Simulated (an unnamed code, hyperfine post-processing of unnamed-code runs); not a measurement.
# Fermi-contact shifts in LiCoPO4, part 2 of 2

How far does Co shift the 7Li, 31P and 17O resonances of LiCoPO4 at 340 K?

DFT, PBEsol+U, plane-wave PAW, default files, collinear spin, scalar-relativistic.

So far. Step 2 (The ferromagnetic state): Spin density in the bc plane at fractional x = 0.000, with atoms of Co and P and Li within 0.2 Å of it.

### 3. Reversing single moments

Above the ordering point the moments are not free: their couplings set the Weiss constant, which scales every shift. Reversing one ion measures these couplings, and shows at once how much of each shift that ion sends.

The input, input.yaml:

```yaml
crystal:
  lattice:
    - [4.292771, 0.0, 0.0]
    - [0.0, 14.6269020001, 0.0]
    - [0.0, 0.0, 4.766421]
  atoms:
    - { symbol: Co, position: [0.0, 0.4381483192, 0.75], spin: -2.5 }
    - { symbol: Co, position: [0.0, 0.5618516808, 0.25], spin: 2.5 }
    - { symbol: Co, position: [0.5, 0.9381483192, 0.75], spin: 2.5 }
    - { symbol: Co, position: [0.5, 0.0618516808, 0.25], spin: 2.5 }
    - { symbol: P, position: [0.0, 0.888607843, 0.25] }
    - { symbol: P, position: [0.0, 0.111392157, 0.75] }
    - { symbol: P, position: [0.5, 0.611392157, 0.75] }
    - { symbol: P, position: [0.5, 0.388607843, 0.25] }
    - { symbol: O, position: [0.3139548194, 0.6701493781, 0.5358864259] }
    - { symbol: O, position: [0.3139548194, 0.3298506219, 0.0358864259] }
    - { symbol: O, position: [0.2376534128, 0.9491907054, 0.4131610461] }
    - { symbol: O, position: [0.2376534128, 0.0508092946, 0.9131610461] }
    - { symbol: O, position: [0.2623465872, 0.4491907054, 0.4131610461] }
    - { symbol: O, position: [0.2623465872, 0.5508092946, 0.9131610461] }
    - { symbol: O, position: [0.1860451806, 0.8298506219, 0.0358864259] }
    - { symbol: O, position: [0.1860451806, 0.1701493781, 0.5358864259] }
    - { symbol: O, position: [0.8139548194, 0.8298506219, 0.4641135741] }
    - { symbol: O, position: [0.8139548194, 0.1701493781, 0.9641135741] }
    - { symbol: O, position: [0.7376534128, 0.5508092946, 0.5868389539] }
    - { symbol: O, position: [0.7376534128, 0.4491907054, 0.0868389539] }
    - { symbol: O, position: [0.7623465872, 0.9491907054, 0.0868389539] }
    - { symbol: O, position: [0.7623465872, 0.0508092946, 0.5868389539] }
    - { symbol: O, position: [0.6860451806, 0.6701493781, 0.9641135741] }
    - { symbol: O, position: [0.6860451806, 0.3298506219, 0.4641135741] }
    - { symbol: Li, position: [0.0, 0.7499306014, 0.75] }
    - { symbol: Li, position: [0.0, 0.2500693986, 0.25] }
    - { symbol: Li, position: [0.5, 0.7500693986, 0.25] }
    - { symbol: Li, position: [0.5, 0.2499306014, 0.75] }
magnetization:
  spin_polarized: true
kpoints:
  mp_grid: { grid: [6, 2, 5] }
scf:
  lower_state_search: "off"
  occupations: { method: fermi_dirac, width: 0.02 }
hamiltonian:
  xc: pbesol
  hubbard: [{ species: Co, l: d, u_eff: 3.3 }]
output:
  efg:
    contact_densities: true
    quadrupole_moments_barn: { Co: 0.42, O: -0.02558, Li: -0.0401 }
  forces: false
```

The run is started by

```sh
$ dft run input.yaml --threads 4 --pin off --max-ram 16384MiB --backend cpu --events-out ev --progress --plain --runs-dir out
```

The log of the run:

```text
[a pick of lines, long numbers rounded; other set-up, energy and force rows are left out]
[...]
atom   1  Co V_zz =    -9.255006   η = 0.9082   by run symmetry: allowed   C_q = -93.9897 MHz
[...]
atom   2  Co V_zz =    -9.255704   η = 0.9080   by run symmetry: allowed   C_q = -93.9968 MHz
[...]
atom   3  Co V_zz =    +9.546803   η = 0.9064   by run symmetry: allowed   C_q = +96.9531 MHz
[...]
atom   4  Co V_zz =    +9.546416   η = 0.9064   by run symmetry: allowed   C_q = +96.9492 MHz
[...]
atom   5  P  V_zz =    -1.405828   η = 0.4022   by run symmetry: allowed
[...]
atom   6  P  V_zz =    -1.405822   η = 0.4022   by run symmetry: allowed
[...]
atom   7  P  V_zz =    -1.376421   η = 0.4056   by run symmetry: allowed
[...]
atom   8  P  V_zz =    -1.376459   η = 0.4056   by run symmetry: allowed
[...]
atom   9  O  V_zz =    +8.215783   η = 0.3498   by run symmetry: allowed   C_q = -5.0816 MHz
[...]
atom  15  O  V_zz =    +8.224994   η = 0.3466   by run symmetry: allowed   C_q = -5.0873 MHz
[...]
atom  16  O  V_zz =    +8.225075   η = 0.3466   by run symmetry: allowed   C_q = -5.0874 MHz
[...]
atom  21  O  V_zz =   +10.105980   η = 0.7354   by run symmetry: allowed   C_q = -6.2508 MHz
[...]
atom  22  O  V_zz =   +10.106000   η = 0.7354   by run symmetry: allowed   C_q = -6.2508 MHz
[...]
atom  23  O  V_zz =    +8.215783   η = 0.3498   by run symmetry: allowed   C_q = -5.0816 MHz
[...]
atom  24  O  V_zz =    +8.215697   η = 0.3498   by run symmetry: allowed   C_q = -5.0816 MHz
[...]
atom  25  Li V_zz =    +0.086145   η = 0.3236   by run symmetry: allowed   C_q = -0.0835 MHz
[...]
atom  26  Li V_zz =    +0.086148   η = 0.3235   by run symmetry: allowed   C_q = -0.0835 MHz
[...]
atom  27  Li V_zz =    +0.085386   η = 0.3195   by run symmetry: allowed   C_q = -0.0828 MHz
[...]
atom  28  Li V_zz =    +0.085393   η = 0.3195   by run symmetry: allowed   C_q = -0.0828 MHz
[...]
--- Band table (eV; the first three rows and the last of 64) ---
[...]
Occupation matrices written to <dir>
```

Elapsed: 14 min, on 4 threads of Arm Neoverse V1, shared host; peak memory 6.1 GiB.

The parallel state has -33125.3596 eV at zero smearing. Each flip reverses one ion with all its periodic images. It gives an energy and, by half the change of the contact field, the share of that set of ions in each shift at 340 K (ppm; atoms of one site can get unlike shares):

```csv
atom reversed,energy (eV),change (meV),Li,P,O(1),O(2)
Co1,-33125.3443,15.3,-12 / -3.8 / 4.8 / 44,-0.8 / 16 / 1980 / 4130,6.5 / 22 / 438 / 6000,1.6 / 2.2 / 10500 / 13000
```

In mean-field theory Θ = ΔE (S + 1) / (6 S k_B): Θ = 49 K. Couplings between an ion and its own images are missing, but in this cell they lie beyond the nearest magnetic neighbours. Θ = 0 is used for the shifts.

### 4. The ladder of functionals

Spin transfer to the ligands hangs on how far the functional delocalises the open shell, so other levels show how much the fields depend on it.

Contact fields (T) with all moments parallel; times on 4 threads of Arm Neoverse V1, shared host. Each level takes the cutoff that its files ask for.

```csv
level,moment (μB),time,Li,P,O(1),O(2)
PBEsol +U Co 3.3 eV,12.00,2.3 min,0.0100,1.86,1.96,7.14
PBEsol +U Co 3 eV,12.00,1.8 min,0.0105,1.87,2.00,7.26
r2SCAN,12.00,2.9 min,0.00383,1.76,2.37,8.46
```

### 5. Shifts at temperature

The shift is δ = B · g μB (S + 1) / (3 k_B (T − Θ)) with g = 2; at 340 K and Θ = 0 K one tesla gives 3293 ppm. The anisotropy is a sum over point dipoles on the Co ions, scaled alike; on atoms bound to Co, spin in their own p shell adds an anisotropy that this leaves out.

```csv
site,nucleus,δ_iso (ppm),with the calculated Θ,reduced anisotropy (ppm),asymmetry
Li,7Li,33,39,867,0.03
P,31P,6130,7170,-403,0.55
O(1),17O,6460,7560,1040,0.10
O(2),17O,23500,27500,-2070,0.60
```

The reduced anisotropy is δ_zz − δ_iso, with zz the principal value farthest from δ_iso. The Weiss constant adds its own doubt: exchange couplings from semilocal functionals with a U can miss even their sign, and a Θ lower by 100 K would lower every shift by 23 %.

7Li MAS at 7.05 T (116.7 MHz), 30 kHz, 340 K; contact and dipolar shift alone, no orbital or quadrupolar part; lines under 1.5 % of the strongest are left out. NMR lines, with heights relative to the strongest:

```csv
position (ppm),label,intensity
-738.5,Li -3,3.3
-481.3,Li -2,26
-224.2,Li -1,100
33.0,Li centre,61
290.1,Li +1,28
547.3,Li +2,40
804.4,Li +3,12
1061.6,Li +4,4.0
```

31P MAS at 7.05 T (121.6 MHz), 30 kHz, 340 K; contact and dipolar shift alone, no orbital or quadrupolar part; lines under 1.5 % of the strongest are left out. NMR lines, with heights relative to the strongest:

```csv
position (ppm),label,intensity
5635.9,P -2,5.9
5882.5,P -1,19
6129.2,P centre,100
6375.9,P +1,26
6622.5,P +2,2.9
```

### 6. Results

```json
{"spin of Co": "1.50", "Weiss constant, mean field (rough, not used)": "49 K", "7Li contact shift at 340 K, Θ = 0 K": "33 ppm", "31P contact shift at 340 K, Θ = 0 K": "6130 ppm", "17O contact shift at 340 K, Θ = 0 K": "6460, 23500 ppm"}
```

In words: At 340 K the Co moments shift 7Li on Li by 33 ppm, 31P on P by 6130 ppm, 17O on O(1) by 6460 ppm and 17O on O(2) by 23500 ppm, scaled with a pure Curie law. No measured Weiss constant is at hand, and the one from single flips is too rough to scale with, so the shifts are given for a pure Curie law; each 30 K of Θ would move them by about 9 %. The calculated Θ of 49 K would multiply them by 1.17. Over the levels shown that keep the moment, the field at Li runs from 0.00383 T (r2SCAN) to 0.0105 T (PBEsol +U Co 3 eV). 1 further run of this session (trial settings, or flips that did not finish) is not shown. All this holds only well above the ordering temperature and the strongest exchange, neither of which is computed. The orbital (chemical) shift and the pseudocontact shift from g anisotropy are not included. The moment is taken as spin only; Co in this state can carry an orbital part, which raises the real effective moment. For anions bound to the magnetic ion the point-dipole anisotropy lacks the spin in their own p orbitals, and their lines are broad and relax fast. The dipole sum is for a spherical crystallite; bulk susceptibility, which broadens real lines, and quadrupolar couplings are left out.

[Logs are printed without paths, hosts, clocks, repeated set-up lines and the standing remarks that a program may print on its own settings, such as how far it seeks lower states.]

[Hosts, paths, dates, database ids (printed as entryN), source tags and the programs' standing remarks are cut or masked in the printed files.]
